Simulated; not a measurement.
# Charge state −1 of Bi_Zn in ZnO (P6_3mc)

How does the lattice of ZnO (P6_3mc) respond to Bi_Zn at charge −1, and which states lie at the filling edge? The model is a cell of 72 host atoms with 1 Zn taken out and 1 Bi put in.

Method: plane-wave PAW DFT, r2SCAN; relaxation and single points of a defect supercell at fixed charge in a uniform background.

### 1. The starting structure

The cell holds 72 atoms: 35 Zn, 36 O and 1 Bi. Its edges and angles: a = 9.705 Å, b = 9.705 Å, c = 10.424 Å, α = 90.0°, β = 90.0°, γ = 120.0°. It derives from ZnO (space group P6_3mc). Nearest the centre at fractional (0.444, 0.556, 0.500): Bi38 at 0.00 Å, O11 at 1.97 Å, O43 at 1.97 Å, O35 at 1.97 Å, O40 at 1.98 Å, Zn9 at 3.21 Å, Zn41 at 3.21 Å, Zn13 at 3.21 Å. The cell carries charge −1.

Structure file:

```xyz
72
Lattice="9.7047 0.0000 0.0000 -4.8523 8.4045 0.0000 0.0000 0.0000 10.4244" Properties=species:S:1:pos:R:3 pbc="T T T"
Zn    1.6174    0.9338    2.6083
Zn    0.0000    1.8677    0.0022
O     1.6174    0.9338    4.5862
O     0.0000    1.8677    1.9801
Zn    1.6174    0.9338    7.8205
Zn    0.0000    1.8677    5.2144
O     1.6174    0.9338    9.7984
O     0.0000    1.8677    7.1923
Zn    0.0000    3.7353    2.6083
Zn   -1.6174    4.6692    0.0022
O     0.0000    3.7353    4.5862
O    -1.6174    4.6692    1.9801
Zn    0.0000    3.7353    7.8205
Zn   -1.6174    4.6692    5.2144
O     0.0000    3.7353    9.7984
O    -1.6174    4.6692    7.1923
Zn   -1.6174    6.5368    2.6083
Zn   -3.2349    7.4707    0.0022
O    -1.6174    6.5368    4.5862
O    -3.2349    7.4707    1.9801
Zn   -1.6174    6.5368    7.8205
Zn   -3.2349    7.4707    5.2144
O    -1.6174    6.5368    9.7984
O    -3.2349    7.4707    7.1923
Zn    4.8523    0.9338    2.6083
Zn    3.2349    1.8677    0.0022
O     4.8523    0.9338    4.5862
O     3.2349    1.8677    1.9801
Zn    4.8523    0.9338    7.8205
Zn    3.2349    1.8677    5.2144
O     4.8523    0.9338    9.7984
O     3.2349    1.8677    7.1923
Zn    3.2349    3.7353    2.6083
Zn    1.6174    4.6692    0.0022
O     3.2349    3.7353    4.5862
O     1.6174    4.6692    1.9801
Zn    3.2349    3.7353    7.8205
Bi    1.6174    4.6692    5.2144
O     3.2349    3.7353    9.7984
O     1.6174    4.6692    7.1923
Zn    1.6174    6.5368    2.6083
Zn    0.0000    7.4707    0.0022
O     1.6174    6.5368    4.5862
O     0.0000    7.4707    1.9801
Zn    1.6174    6.5368    7.8205
Zn    0.0000    7.4707    5.2144
O     1.6174    6.5368    9.7984
O     0.0000    7.4707    7.1923
Zn    8.0872    0.9338    2.6083
Zn    6.4698    1.8677    0.0022
O     8.0872    0.9338    4.5862
O     6.4698    1.8677    1.9801
Zn    8.0872    0.9338    7.8205
Zn    6.4698    1.8677    5.2144
O     8.0872    0.9338    9.7984
O     6.4698    1.8677    7.1923
Zn    6.4698    3.7353    2.6083
Zn    4.8523    4.6692    0.0022
O     6.4698    3.7353    4.5862
O     4.8523    4.6692    1.9801
Zn    6.4698    3.7353    7.8205
Zn    4.8523    4.6692    5.2144
O     6.4698    3.7353    9.7984
O     4.8523    4.6692    7.1923
Zn    4.8523    6.5368    2.6083
Zn    3.2349    7.4707    0.0022
O     4.8523    6.5368    4.5862
O     3.2349    7.4707    1.9801
Zn    4.8523    6.5368    7.8205
Zn    3.2349    7.4707    5.2144
O     4.8523    6.5368    9.7984
O     3.2349    7.4707    7.1923
```

Screening for the image-charge correction: ε∞ = (5.30, 5.30, 5.34), ε0 = (10.07, 10.07, 10.93), from a response run on this crystal (DFPT, PBEsol) at that run's own cell.

The cell's shortest repeat is 9.7 Å.

### 2. Relaxing the atoms, r2SCAN

Random displacements of about 0.05 Å break the site symmetry at the start, so that the relaxation can reach a distorted minimum if there is one. Forces are taken at one point at (¼, ¼, ¼). The cell holds 1 electron more than the neutral one, with a uniform background that keeps it neutral on the whole.

Input file qm1.relax/input.yaml:

```yaml
crystal:
  lattice:
    - [3.23489549, 0.0, 0.0]
    - [-1.61744775, 2.80150168, 0.0]
    - [0.0, 0.0, 5.2122085]
  atoms:
    - { symbol: Zn, position: [0.66666667, 0.33333333, 0.50041752] }
    - { symbol: Zn, position: [0.33333333, 0.66666667, 0.00041752] }
    - { symbol: O, position: [0.66666667, 0.33333333, 0.87989248] }
    - { symbol: O, position: [0.33333333, 0.66666667, 0.37989248] }
  supercell: [3, 3, 2]
  defects: [{ substitution: { at: 37, symbol: Bi } }]
total_charge: -1
basis:
  ecutwfc: 500
  xc_grid: 2
hamiltonian:
  xc: r2scan
  pseudopotentials: { kind: paw, paw: { folder: soft_1 } }
kpoints:
  mp_grid: { grid: [1, 1, 1], shift: [0.25, 0.25, 0.25] }
scf:
  occupations: { method: fixed }
  max_iter: 60
output:
  forces: true
  charged_corrections: { epsilon: [5.3, 5.3, 5.34], static_epsilon: [10.07, 10.07, 10.93] }
relax:
  f_tol: 0.02
  max_steps: 80
  random_displacement: { amplitude: 0.05, seed: 558 }
checkpoint:
  write: "../qm1.relax.run"
  compress: false
  write_wavefunctions: true
  write_every: 100000
```

Launch:

```console
dft run input.yaml --threads 4 --pin off --max-ram 15073MiB --backend cpu --events-out ev --progress --plain --runs-dir out
```

Numbers of over 12 decimals in the logs are rounded to 6 here.

The program printed:

```text
[... repeated set-up lines and file paths are left out, and long positions are rounded to six places ...]
Engine: dft, aarch64-unknown-linux-gnu
Pseudopotentials: kind: paw
Pseudopotential: Zn, paw, valence charge 12, recommended cutoff 500 eV (meta_gga), soft_1/Zn.paw
Pseudopotential: O, paw, valence charge 6, recommended cutoff 500 eV (meta_gga), soft_1/O.paw
Pseudopotential: Bi, paw, valence charge 15, recommended cutoff 500 eV (meta_gga), soft_1/Bi.paw
Functional definition: r2SCAN
  parameter k0 = 0.174
  parameter k1 = 0.065
  parameter a1 = 4.9479
  exchange = r2scan_x(k0 = k0, k1 = k1, a1 = a1)
  correlation = r2scan_c
Crystal: 72 atoms, lattice volume = 850.248 Å³
Basis set: ecut = 500 eV, 21561 PW (Γ), exchange–correlation on 144×144×160 points (8 copies of the dense FFT grid, shifted against one another)
Bands: 398, of which v1, the nominal top of the filled ones, is band 326 counted from 1 (325 counted from 0)
Symmetry: 1 space group operations
k-points: 1
Non-local potential: Zn, projectors of the file, l = 0: 2, l = 1: 2, l = 2: 3, l = 3: 1
Non-local potential: O, projectors of the file, l = 0: 2, l = 1: 2, l = 2: 1
Non-local potential: Bi, projectors of the file, l = 0: 2, l = 1: 2, l = 2: 2, l = 3: 1
PAW form: soft (Blöchl's): semilocal exchange-correlation on the pseudo side does not see the compensation charge
PAW frozen core: Zn, regenerated for the run's functional (the file was generated under x = pbe(κ = 0.804, μ = 0.219515), c = pbe(β = 0.066725))
PAW frozen core: O, regenerated for the run's functional (the file was generated under x = pbe(κ = 0.804, μ = 0.219515), c = pbe(β = 0.066725))
PAW frozen core: Bi, regenerated for the run's functional (the file was generated under x = pbe(κ = 0.804, μ = 0.219515), c = pbe(β = 0.066725))
PAW one-centre angular grid: Zn, 590 points (default); XC on 160 Gauss nodes
PAW one-centre angular grid: O, 302 points (default); XC on 160 Gauss nodes
PAW one-centre angular grid: Bi, 590 points (default); XC on 160 Gauss nodes
Initial density: superposition of atomic densities (chi_scale 0.1, normalization cell, long waves kept (reshape's long-wave potential 0.09 eV rms))
Initial wavefunctions: pseudopotential atomic-orbital guess
Functional: x = r2scan, c = r2scan; τ floored in thin density (d = 2e-4 eV/Å³)
SCF iter   1: F=—  HF=-149303.356867 eV  |F-HF|=—  |Δ(HF+E_count)|=         —  Δρ=1.15e-1  dr2=6.11e1  dr2_τ=1.73e0  ethr=3.10e-3  ⟨swp⟩=5.0  Hψ=1450  notcnv=0  defer=70
preconditioner: auto → Resta (q_TF=auto, 2.610 Å⁻¹)  ε∞=5.7  [insulator: Δε(μ)=0.653 eV  Ē_g=15.040 eV  n_scr=242 (ndim 8)  ℏωp=32.5 eV  f_vac=0.000  ε∞_Penn≈5.7]
SCF iter   2: F=—  HF=-149289.406909 eV  |F-HF|=—  |Δ(HF+E_count)|=    1.39e1  Δρ=2.86e-2  dr2=6.37e0  dr2_τ=2.84e-1  ethr=3.10e-3  ⟨swp⟩=3.0  Hψ=726  notcnv=0  defer=70
SCF iter   3: F=—  HF=-149288.744524 eV  |F-HF|=—  |Δ(HF+E_count)|=   6.62e-1  Δρ=2.05e-2  dr2=2.94e0  dr2_τ=6.94e-2  ethr=9.76e-4  ⟨swp⟩=2.0  Hψ=718  notcnv=0  defer=70
SCF iter   4: F=—  HF=-149288.711105 eV  |F-HF|=—  |Δ(HF+E_count)|=   3.34e-2  Δρ=7.69e-3  dr2=2.44e-1  dr2_τ=9.54e-3  ethr=4.51e-4  ⟨swp⟩=3.0  Hψ=619  notcnv=0  defer=70
SCF iter   5: F=—  HF=-149288.879626 eV  |F-HF|=—  |Δ(HF+E_count)|=   1.69e-1  Δρ=3.28e-3  dr2=7.76e-2  dr2_τ=4.42e-3  ethr=3.74e-5  ⟨swp⟩=2.0  Hψ=722  notcnv=0  defer=70
SCF iter   6: F=—  HF=-149288.858866 eV  |F-HF|=—  |Δ(HF+E_count)|=   2.08e-2  Δρ=1.30e-3  dr2=7.48e-3  dr2_τ=9.24e-5  ethr=1.19e-5  ⟨swp⟩=2.0  Hψ=654  notcnv=0  defer=70
SCF iter   7: F=—  HF=-149288.862724 eV  |F-HF|=—  |Δ(HF+E_count)|=   3.86e-3  Δρ=4.17e-4  dr2=1.02e-3  dr2_τ=5.48e-5  ethr=1.15e-6  ⟨swp⟩=2.0  Hψ=654  notcnv=0  defer=70
SCF iter   8: F=—  HF=-149288.862698 eV  |F-HF|=—  |Δ(HF+E_count)|=   2.64e-5  Δρ=2.55e-4  dr2=2.87e-4  dr2_τ=9.16e-6  ethr=1.57e-7  ⟨swp⟩=2.0  Hψ=651  notcnv=0  defer=70
SCF iter   9: F=—  HF=-149288.862551 eV  |F-HF|=—  |Δ(HF+E_count)|=   1.47e-4  Δρ=4.85e-5  dr2=1.51e-5  dr2_τ=9.97e-7  ethr=4.40e-8  ⟨swp⟩=2.0  Hψ=616  notcnv=0  defer=70
SCF iter  10: F=-149288.862551 eV  HF=-149288.862556 eV  |F-HF|=5.50e-6  |Δ(HF+E_count)|=   4.79e-6  Δρ=3.36e-5  dr2=7.38e-6  dr2_τ=8.35e-7  ethr=1.53e-9  ⟨swp⟩=4.0  Hψ=1373  notcnv=0
SCF 1 converged in 10 iterations: F = -149288.862551 eV  dr2 = 7.38e-6
  greatest PAW one-centre occupation: 0.989 electrons in one spin orbital (limit 2), on the Bi atom at site 37 (counted from 0), in its partial waves of l = 2
relax step   1: F+E_penalty+E_count = -149288.86255071 eV  Δ(F+E_penalty+E_count) = +0.000e0 eV  max|allowed force component| = 5.664e0 eV/Å  Δτ_max = 0.0000 Å  (10 SCF iters, dr2 threshold 1.00e-5 eV, accepted)
[... the SCF cycles and remarks between the steps are left out from here to the last step ...]
relax step   2: F+E_penalty+E_count = -149291.62387098 eV  Δ(F+E_penalty+E_count) = -2.761e0 eV  max|allowed force component| = 1.332e0 eV/Å  Δτ_max = 0.1975 Å  (8 SCF iters, dr2 threshold 1.00e-4 eV, accepted)
relax step   3: F+E_penalty+E_count = -149292.26320808 eV  Δ(F+E_penalty+E_count) = -6.393e-1 eV  max|allowed force component| = 2.161e-1 eV/Å  Δτ_max = 0.1725 Å  (7 SCF iters, dr2 threshold 1.00e-4 eV, accepted)
relax step   4: F+E_penalty+E_count = -149292.26977367 eV  Δ(F+E_penalty+E_count) = -6.566e-3 eV  max|allowed force component| = 4.055e-1 eV/Å  Δτ_max = 0.1505 Å  (7 SCF iters, dr2 threshold 2.92e-6 eV, accepted)
relax step   5: F+E_penalty+E_count = -149292.29261078 eV  Δ(F+E_penalty+E_count) = -2.284e-2 eV  max|allowed force component| = 6.922e-2 eV/Å  Δτ_max = 0.0845 Å  (6 SCF iters, dr2 threshold 1.03e-5 eV, accepted)
relax step   6: F+E_penalty+E_count = -149292.29457300 eV  Δ(F+E_penalty+E_count) = -1.962e-3 eV  max|allowed force component| = 3.175e-2 eV/Å  Δτ_max = 0.0134 Å  (7 SCF iters, accepted)
SCF iter   1: F=—  HF=-149292.293159 eV  |F-HF|=—  |Δ(HF+E_count)|=         —  Δρ=4.79e-4  dr2=1.29e-3  dr2_τ=8.10e-3  ethr=2.07e-6  ⟨swp⟩=5.0  Hψ=907  notcnv=0  defer=70
SCF iter   2: F=—  HF=-149292.294413 eV  |F-HF|=—  |Δ(HF+E_count)|=   1.25e-3  Δρ=2.31e-4  dr2=2.13e-4  dr2_τ=1.40e-5  ethr=1.98e-7  ⟨swp⟩=2.0  Hψ=763  notcnv=0  defer=70
SCF iter   3: F=—  HF=-149292.294403 eV  |F-HF|=—  |Δ(HF+E_count)|=   1.01e-5  Δρ=9.19e-5  dr2=4.65e-5  dr2_τ=5.58e-6  ethr=3.27e-8  ⟨swp⟩=2.0  Hψ=660  notcnv=0  defer=64
SCF iter   4: F=—  HF=-149292.295125 eV  |F-HF|=—  |Δ(HF+E_count)|=   7.22e-4  Δρ=2.34e-5  dr2=3.44e-6  dr2_τ=4.40e-7  ethr=7.14e-9  ⟨swp⟩=2.0  Hψ=660  notcnv=0  defer=64
SCF iter   5: F=—  HF=-149292.295127 eV  |F-HF|=—  |Δ(HF+E_count)|=   1.89e-6  Δρ=8.59e-6  dr2=6.13e-7  dr2_τ=2.35e-8  ethr=5.27e-10  ⟨swp⟩=2.0  Hψ=660  notcnv=0  defer=64
SCF iter   6: F=—  HF=-149292.295127 eV  |F-HF|=—  |Δ(HF+E_count)|=   2.06e-7  Δρ=4.91e-6  dr2=1.34e-7  dr2_τ=1.01e-8  ethr=9.40e-11  ⟨swp⟩=2.0  Hψ=660  notcnv=0  defer=64
SCF iter   7: F=-149292.295127 eV  HF=-149292.295127 eV  |F-HF|=1.51e-9  |Δ(HF+E_count)|=   4.53e-8  Δρ=1.33e-6  dr2=9.82e-9  dr2_τ=4.24e-10  ethr=1.53e-11  ⟨swp⟩=4.0  Hψ=1338  notcnv=0
SCF 7 converged in 7 iterations: F = -149292.295127 eV  dr2 = 9.82e-9
relax step   7: F+E_penalty+E_count = -149292.29512688 eV  Δ(F+E_penalty+E_count) = -5.539e-4 eV  max|allowed force component| = 1.557e-2 eV/Å  Δτ_max = 0.0069 Å  (7 SCF iters, accepted)
NSCF: frozen V_eff on 1 k-points
the band table was solved once a step of the walk had ended and its energy, with any forces and stress, was formed, with the checks that follow a solve (1549 applications of the Hamiltonian). They found nothing against the state; [...]
iter 1 solved again at ethr=1.51e-12 eV; its pass at ethr=3.10e-3 eV (dr2=9.85e-9 eV) is discarded
SCF iter   1: F=—  HF=-149292.295127 eV  |F-HF|=—  |Δ(HF+E_count)|=         —  Δρ=1.33e-6  dr2=9.81e-9  dr2_τ=4.24e-10  ethr=1.51e-12  ⟨swp⟩=2.0  Hψ=1426  notcnv=0
SCF iter   2: F=-149292.295127 eV  HF=-149292.295127 eV  |F-HF|=7.86e-10  |Δ(HF+E_count)|=   1.60e-9  Δρ=6.58e-7  dr2=3.06e-9  dr2_τ=1.30e-10  ethr=1.51e-12  ⟨swp⟩=3.0  Hψ=1053  notcnv=0
SCF 8 converged in 2 iterations: F = -149292.295127 eV  dr2 = 3.06e-9
NSCF: frozen V_eff on 1 k-points
the band table was solved once a step of the walk had ended and its energy, with any forces and stress, was formed, with the checks that follow a solve (1123 applications of the Hamiltonian). They found nothing against the state; [...]
SCF converged after 2 iterations
Free energy (F): -149292.295127 eV
Harris-Foulkes:  -149292.295127 eV  (|F-HF|=7.86e-10)
Internal energy: -149292.295127 eV  (E = F + TS)
E sigma→0 (E₀):  -149292.295127 eV
Fermi energy:    9.827304 eV
--- Per-component energies (eV) ---
  E_band       = 887.999380
  E_kinetic    = 11481.743651
  E_local      = -79008.651726  (includes V_loc(G=0)·N_el)
  E_nonlocal   = 31393.024050
  E_hartree    = 29809.456664
  E_xc         = -5135.721585
  E_vxc        = -5604.029949  (∫ρ·V_xc dr)
  E_paw        = -83772.669195  (= ΣΔE_a)
  E_vpaw       = -17323.985991  (= ΣTr[D̂ρ^β])
  E_aug_tail   = 0.011624  (compensation charges beyond the density's cutoff)
  E_vtau       = 330.974908  (kinetic-family band-sum trace: ∫τ·v_τ [+ j·A + Jᵃ·Aᵃ] dr)
  E_ewald      = -54052.822501
  E_core_change = -6.666109  (= ΣΔE_core)
  E_smearing   = -0.000000  (= −TS)
  E_closure    = 0.000000  (closes the sum)
  E_deformation_potential = -14.457635  (in the stress; not in F)
  Σ components = -149292.295127   (vs F -149292.295127, Δ=0.00e0)
--- Forces (eV/Å), atoms counted from 1 ---
  atom   1  Zn     0.00412474     0.00108311     0.00076418
  atom   2  Zn     0.00012767     0.00304286     0.00000087
  [... 6 atoms left out ...]
  atom   9  Zn    -0.00157139     0.00679949    -0.00016870
  [... 1 atom left out ...]
  atom  11  O      0.00044160     0.00603198     0.00552525
  [... 1 atom left out ...]
  atom  13  Zn     0.00074607    -0.00272976    -0.00223008
  [... 19 atoms left out ...]
  atom  33  Zn    -0.00038436     0.00526687     0.00480204
  [... 1 atom left out ...]
  atom  35  O      0.00838087    -0.00409241    -0.00179904
  [... 2 atoms left out ...]
  atom  38  Bi    -0.00269208     0.00707759    -0.00970153
  [... 1 atom left out ...]
  atom  40  O     -0.00180351     0.00004108     0.00769768
  atom  41  Zn    -0.00019430    -0.00252957     0.00322644
  [... 1 atom left out ...]
  atom  43  O     -0.00069593    -0.01556892     0.00766681
  [... 1 atom left out ...]
  atom  45  Zn     0.00119363     0.00221588    -0.00255936
  [... 27 atoms left out ...]
  max |Σ_I F_I| component: 1.56e-2 eV/Å
--- Charged-cell corrections in eV (Makov–Payne, q = -1.000 e, ε = [10.070, 10.070, 10.930]) ---
  F (periodic)     = -149292.295127  (uncorrected; the corrections below are reported, never added to it)
  E_corr1          = +0.209311  (monopole, q²α_M/2ε̄L, of the cell on which ε is isotropic)
  F Makov-Payne    = -149292.085816  (F + E_corr1; no measured alignment; for a localised charge, not one spread in a band: unchecked)
  no potential alignment in this run, which stands beside a crystal: run the host's input off dft write-host-input, and read the two finished runs by dft place-levels (neither reads a slab, a wire or a sheet, whose cell leaves a vacuum)
--- Band table (eV) ---
  k-point 0: bands = ["-15.8086", "-15.7878", "-15.7509", "-15.6560", [... 390 left out ...] "17.9511", "18.0014", "18.0715", "18.1086"]
--- Relaxed structure (7 steps of the walk, 7 accepted, 0 SCFs on fresh bases) ---
  F+E_penalty+E_count = -149292.29512688 eV   max|allowed force component| = 1.557e-2 eV/Å
  atoms:
    - { symbol: Zn, position: [0.220819, 0.110203, 0.250375] }
    - { symbol: Zn, position: [0.107648, 0.217249, 0.000753] }
    [... 6 atoms left out ...]
    - { symbol: Zn, position: [0.217406, 0.443090, 0.240441] }
    [... 1 atom left out ...]
    - { symbol: O, position: [0.207813, 0.442042, 0.431418] }
    [... 1 atom left out ...]
    - { symbol: Zn, position: [0.209750, 0.439497, 0.763553] }
    [... 19 atoms left out ...]
    - { symbol: Zn, position: [0.558373, 0.440922, 0.236496] }
    [... 1 atom left out ...]
    - { symbol: O, position: [0.571962, 0.429158, 0.425979] }
    [... 2 atoms left out ...]
    - { symbol: Bi, position: [0.452939, 0.551529, 0.511777] }
    [... 1 atom left out ...]
    - { symbol: O, position: [0.441028, 0.554998, 0.730972] }
    - { symbol: Zn, position: [0.556843, 0.782692, 0.237441] }
    [... 1 atom left out ...]
    - { symbol: O, position: [0.560254, 0.794089, 0.428211] }
    [... 1 atom left out ...]
    - { symbol: Zn, position: [0.558907, 0.786996, 0.763226] }
    [... 27 atoms left out ...]
```

Run time: 4.4 min. Hardware: 4 threads of Arm Neoverse V1, shared host; peak memory 2.9 GiB; 17 min of CPU time.

Relaxation path:

```csv
step,energy less that of the first step (eV),largest force component (eV/Å)
1,0.0000,5.6639
2,-2.7613,1.3323
3,-3.4007,0.2161
4,-3.4072,0.4055
5,-3.4301,0.0692
6,-3.4320,0.0317
7,-3.4326,0.0156
```

The atoms that moved most (Å, from the sites as typed, ahead of the random displacement, the mean shift of all atoms taken out):

```csv
atom,dx,dy,dz,length
O40,-0.026,-0.006,0.425,0.426
O35,0.238,-0.130,-0.148,0.309
O43,-0.029,0.135,-0.125,0.186
Zn13,-0.092,-0.043,0.137,0.171
Bi38,0.107,-0.036,0.118,0.163
Zn37,0.061,-0.040,0.145,0.162
Zn33,0.049,-0.031,-0.145,0.157
O11,-0.123,-0.022,-0.091,0.155
```

The largest force component ends at 0.0156 eV/Å, within the tolerance of 0.02 eV/Å. The energy fell by 3.43 eV, counted from the randomly displaced start.

Neighbours of Bi38 at the end:

```csv
atom,distance (Å)
O35,2.217
O43,2.221
O11,2.228
O40,2.289
Zn37,3.207
Zn62,3.220
Zn30,3.239
Zn70,3.255
Zn45,3.286
Zn6,3.289
```

(Part 1 of 2 ends here.)

[Logs are printed without paths, hosts, clocks, repeated set-up lines and the standing remarks that a program may print on its own settings, such as how far it seeks lower states.]

[Hosts, paths, dates, database ids (printed as entryN), source tags and the programs' standing remarks are cut or masked in the printed files.]

[A defect's name tells the site on which it was built; relaxed atoms can leave that site.]

[For some hosts the program warned that the k-mesh of the response run may be too coarse for force constants and the static dielectric constant; such warnings are not shown here.]
